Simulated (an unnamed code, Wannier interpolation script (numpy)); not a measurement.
# FeO: cost and accuracy of the Hall conductivities, part 3 of 3

Aim: repeat the whole chain for FeO with tighter settings, and see what each step buys.

unnamed code; PBEsol, plane waves, spinors with spin–orbit coupling; Wannier interpolation.

So far. Step 8 (Self-consistent run, the unnamed code): The run ends ferromagnetic, in the typed pattern. Step 8 (Self-consistent run, the unnamed code): Against the run before, the free energy moves by -97 meV an atom.

The database entry behind the starting cell differs from later determinations by our own check (inexact against later determinations), so it need not match the best structure at ambient conditions.

## (10) Berry-phase sums

Level of this step: Wannier interpolation of PBEsol plane-wave DFT on spinors with spin-orbit coupling, norm-conserving fully relativistic potentials; rigid bands, intrinsic parts; majority spin along the axis (Wannier interpolation script (numpy)).

The script again builds its own model from the overlaps and sums it.

berry.in reads:

```
seed = w
model = projections
fermi_energy = 14.55733
temperature = 300
threads = 2
electrons = 14
moments = -0.000 -0.000 3.474  -0.000 -0.000 0.736
meshes = 28 28 28  56 56 56  84 84 84
reduce_mesh = true
outer_window = -6.36 27.83
frozen_window = -6.36 15.11
subspace_iterations = 15
spread_steps = 150
start = atomic
broadening = 0.1
plane = -0.5 -0.0 -0.5  1 0 0  0 0 1
plane_points = 61
node_window = 0.2
node_mesh = 14
tight_binding_limit = true
bands_file = bands.tsv
path = 0 0 0  0.5 0 0.5  0.625 0.25 0.625  0.375 0.375 0.75  0 0 0  0.5 0.5 0.5
check_window = 0.55
```

Launch:

```bash
> python berry.py berry.in
```

Log:

```text
Wannier interpolation of Berry-phase quantities

 bands 34, functions 20, k-points 343 (7 7 7), neighbours 8
 states in the outer window: 20 to 25; frozen: 14 to 19
 subspace: Omega_I = 13.0575 A^2 after 15 iterations; least singular value of the projections 4.11e-01; spread descent 19 steps; share on the trial orbitals 0.9938
 total spread 15.1613 A^2
   n      centre (A)                     spread (A^2)
   1    0.0000    0.0000    0.0000     1.9473
   2    0.0000    0.0000    0.0000     2.2092
   3    0.0000    0.0000    0.0000     0.4523
   4    0.0000    0.0000    0.0000     0.4858
   5    0.0000    0.0000    0.0000     0.5174
   6    0.0000    0.0000    0.0000     0.6610
[...]
sums are averaged over 16 operations of the point group (8 with time reversal)
 Fermi level of the model for 14 electrons at 300 K: 14.5594 eV (+2 meV from the typed one)

 bands on the path within 0.55 eV of the Fermi level: miss against the run's own, r.m.s. 4.8 meV, largest 32 meV (276 levels)
 model ready after 9 s

 anomalous Hall conductivity at the Fermi level (S/cm)
   mesh            T = 0: yz          zx          xy    |  T: yz          zx          xy       seconds   points summed
   28   28   28          0.0         0.0      -160.4  |         0.0         0.0      -162.5       7.3     21952
   56   56   56          0.0         0.0      -273.8  |         0.0         0.0      -246.0       6.8     20237
   84   84   84          0.0         0.0      -212.9  |         0.0         0.0      -227.4      18.3     55909
 mesh 28 28 28: spin Hall z:xy x:yz y:zx     -87.5       8.3      14.4; orbital    -311.2    -287.9    -312.1; Nernst   0.000   0.000   0.494
 mesh 56 56 56: spin Hall z:xy x:yz y:zx    -102.7       8.6      15.2; orbital    -309.5    -261.2    -282.1; Nernst   0.000   0.000  -1.007
 mesh 84 84 84: spin Hall z:xy x:yz y:zx     -97.6       8.0      14.9; orbital    -310.3    -276.2    -294.1; Nernst   0.000   0.000  -0.391
 without the off-diagonal position elements, mesh 56 56 56, at T:         0.0         0.0      -241.5
 largest part removed by the averaging on the shifted mesh 28 28 28 (noise of model and mesh): ahc 8, shc 12, ohc 27

 at the Fermi level, T = 300 K: states below 14.000, density of states 1.268 /eV a cell
 anomalous Nernst conductivity yz zx xy (A/(m K)):     0.000     0.000    -0.391
 plasma energies xx yy zz (eV):    4.311    4.311    4.231
 spin moment of the model (muB):    0.000    0.000    4.003
 orbital moment about the atoms (muB):   0.0000   0.0000   0.0753
 spin Hall conductivity ((hbar/e) S/cm); rows current, columns field
   x         0.0        0.0        0.0
             0.0        0.0        8.0
             0.0      -14.9        0.0
   y         0.0        0.0       -8.0
             0.0        0.0        0.0
            14.9        0.0        0.0
   z         0.0      -97.6        0.0
            97.6        0.0        0.0
             0.0        0.0        0.0
 orbital (atom-centred) Hall conductivity ((hbar/e) S/cm); rows current, columns field
   x         0.0        0.0        0.0
             0.0        0.0     -276.2
             0.0      294.1        0.0
   y         0.0        0.0      276.2
             0.0        0.0        0.0
          -294.1        0.0        0.0
   z         0.0     -310.3        0.0
           310.3        0.0        0.0
             0.0        0.0        0.0
[...]
curvature map on 61 x 61 points: largest |Omega| x y z (A^2)     1490.8     1024.3     1506.9

 touching points of neighbouring bands within 0.2 eV: 40 found (6 s; the search isn't exhaustive)
    k (fractional)              lower band  E-EF (eV)  Chern number
   0.0070   0.0070   0.0005       18       0.159 line or unresolved
  -0.1522   0.0445  -0.1077       15      -0.109 line or unresolved
   0.0445  -0.1522  -0.1077       15      -0.109 line or unresolved
  -0.3208   0.0041   0.0000       15       0.098 line or unresolved
   0.0041  -0.3208   0.0000       15       0.098 line or unresolved
  -0.3208  -0.3208  -0.3249       15       0.098 line or unresolved
   0.0041   0.0041   0.3249       15       0.098 line or unresolved
   0.4943  -0.2499   0.2444       14      -0.051 line or unresolved
  -0.2499   0.4943   0.2444       14      -0.051 line or unresolved
  -0.0041  -0.0041  -0.3249       15       0.098 line or unresolved
   0.3792   0.2564  -0.3644       14       0.049 line or unresolved
   0.2564   0.3792  -0.3644       14       0.049 line or unresolved
   0.2531  -0.4064  -0.1533       14       0.005 line or unresolved
  -0.4064   0.2531  -0.1533       14       0.005 line or unresolved
   0.4985  -0.2499   0.2486       14      -0.051 line or unresolved
  -0.2499   0.4985   0.2486       14      -0.051 line or unresolved
   0.4494   0.2505  -0.3001       14      -0.037 line or unresolved
   0.2505   0.4494  -0.3001       14      -0.037 line or unresolved
   0.2598  -0.3588  -0.0990       14       0.090 line or unresolved
  -0.3588   0.2598  -0.0990       14       0.090 line or unresolved
  -0.4937  -0.2499   0.2564       14      -0.051 line or unresolved
  -0.2499  -0.4937   0.2564       14      -0.051 line or unresolved
  -0.4777   0.2500  -0.2277       14      -0.049 line or unresolved
   0.2500  -0.4777  -0.2277       14      -0.049 line or unresolved
  -0.4956  -0.2499   0.2545       14      -0.051 line or unresolved
  -0.2499  -0.4956   0.2545       14      -0.051 line or unresolved
  -0.4831  -0.2499   0.2669       14      -0.050 line or unresolved
  -0.2499  -0.4831   0.2669       14      -0.050 line or unresolved
   0.2500   0.4754  -0.2746       14      -0.048 line or unresolved
   0.4754   0.2500  -0.2746       14      -0.048 line or unresolved
   0.2518  -0.4223  -0.1705       14      -0.015 line or unresolved
  -0.4223   0.2518  -0.1705       14      -0.015 line or unresolved
  -0.4899   0.2499  -0.2400       14      -0.051 line or unresolved
   0.2499  -0.4899  -0.2400       14      -0.051 line or unresolved
   0.4013  -0.2536   0.1477       14       0.012 line or unresolved
  -0.2536   0.4013   0.1477       14       0.012 line or unresolved
  -0.2509   0.4391   0.1882       14      -0.030 line or unresolved
   0.4391  -0.2509   0.1882       14      -0.030 line or unresolved
  -0.2525   0.4130   0.1605       14      -0.004 line or unresolved
   0.4130  -0.2525   0.1605       14      -0.004 line or unresolved

 done after 56 s
```

Wall time 56 s (2 threads of Arm Neoverse V2, shared host); peak memory 0.44 GiB.

The model follows the run's bands within 0.55 eV of the Fermi energy to 4.8 meV r.m.s. and 32 meV at worst, inside the 50 and 400 meV that were set as limits.

On the meshes from coarse to fine the Hall conductivity along the spin axis at 300 K reads -163, -246 and -227 S/cm. The last step changes it by about 8 %.

On the meshes from coarse to fine the spin Hall component z:xy at 300 K reads -88, -103 and -98 (hbar/e) S/cm. The last step changes it by about 5 %.

## (11) Side by side

```
                                 run  Hall conductivity along the spin axis (S/cm)  spin Hall conductivity ((hbar/e) S/cm)  miss along the path near the Fermi energy, r.m.s. (eV)  core-minutes
    860 eV, SCF 7×7×7, Wannier 5×5×5                                          -185                                     -92                                                  0.0124           2.9
    980 eV, SCF 8×8×8, Wannier 6×6×6                                          -211                                     -86                                                 0.00741           3.7
1220 eV, SCF 11×11×11, Wannier 7×7×7                                          -227                                     -98                                                 0.00483           6.1
```

The runs together. Table of anomalous Hall conductivity by shift of the Fermi energy, zero at the neutral filling:

```csv
shift of the Fermi energy (eV),"860 eV, SCF 7×7×7, Wannier 5×5×5 (S/cm)","980 eV, SCF 8×8×8, Wannier 6×6×6 (S/cm)","1220 eV, SCF 11×11×11, Wannier 7×7×7 (S/cm)"
-1.50,-40.4,-41,-37.1
-1.40,-32.5,-41.7,-31.6
-1.30,-33,-38.3,-18.9
-1.20,-27.1,-27.6,-19.9
-1.10,-40,-42,-15.6
-1.00,-27.9,-24.9,-19.9
-0.90,-47.9,-31.9,-54.1
-0.80,-43.7,-24.5,-36.4
-0.65,-30.5,-29.8,-62.5
-0.55,-183,-171,-144
-0.45,-226,-241,-191
-0.35,-206,-234,-203
-0.25,-175,-211,-189
-0.15,-139,-177,-168
-0.05,-145,-235,-237
0.00,-186,-211,-227
0.05,-179,-158,-189
0.15,-186,-14.8,-145
0.25,-476,-276,-355
0.35,-489,-465,-462
0.45,-609,-538,-554
0.55,-392,-407,-388
0.65,-168,-226,-207
0.80,8.8,-62.2,-64.1
0.90,93.8,110,77.2
1.00,108,114,102
1.10,166,154,108
1.20,103,162,165
1.30,64.5,143,153
1.40,61.5,118,127
1.50,95.5,96,96
```

## (12) Outcome

```
Hall conductivity along the spin axis, 860 eV, SCF 7×7×7, Wannier 5×5×5     : -185 S/cm, in doubt
Hall conductivity along the spin axis, 980 eV, SCF 8×8×8, Wannier 6×6×6     : -211 S/cm, in doubt
Hall conductivity along the spin axis, 1220 eV, SCF 11×11×11, Wannier 7×7×7 : -227 S/cm
```

From the first to the last of the runs compared the Hall conductivity along the spin axis goes from -185 to -227 S/cm, at 2.2 times the cost; the last two runs differ by about 16, less than the last mesh step of their own sums (29), so at the Fermi energy no effect of these settings is shown. In doubt for 860 eV, SCF 7×7×7, Wannier 5×5×5: the Hall value (not converged in the mesh). In doubt for 980 eV, SCF 8×8×8, Wannier 6×6×6: the Hall value (not converged in the mesh). The spin Hall value goes -92 → -86 → -98. Even the last cutoff lies under the one recommended for the potentials. The net moment goes 4.00 → 4.00 → 4.00 μB, and the miss along the path 12 → 7.4 → 4.8 meV. Only the intrinsic part is computed; wherever there are carriers, scattering adds side-jump and skew parts of either sign. The typed magnetic state was kept; it was not shown to be the lowest, and a real sample may order otherwise. Without a Hubbard U, semilocal functionals describe the d shells of such compounds poorly.

[Logs and program files are shortened in this print: banners, set-up blocks, solver, clock and traceback lines can be left out without a mark of their own.]

[Logs are printed without paths, hosts, clocks, repeated set-up lines and the standing remarks that a program may print on its own settings, such as how far it seeks lower states.]

[Hosts, paths, dates, database ids (printed as entryN), source tags and the programs' standing remarks are cut or masked in the printed files.]

[Where a cell is said to come from a database of computed structures, the database is the Materials Project.]

[Lattice constants of own cells that a recipe calls measured were typed without a cited source.]
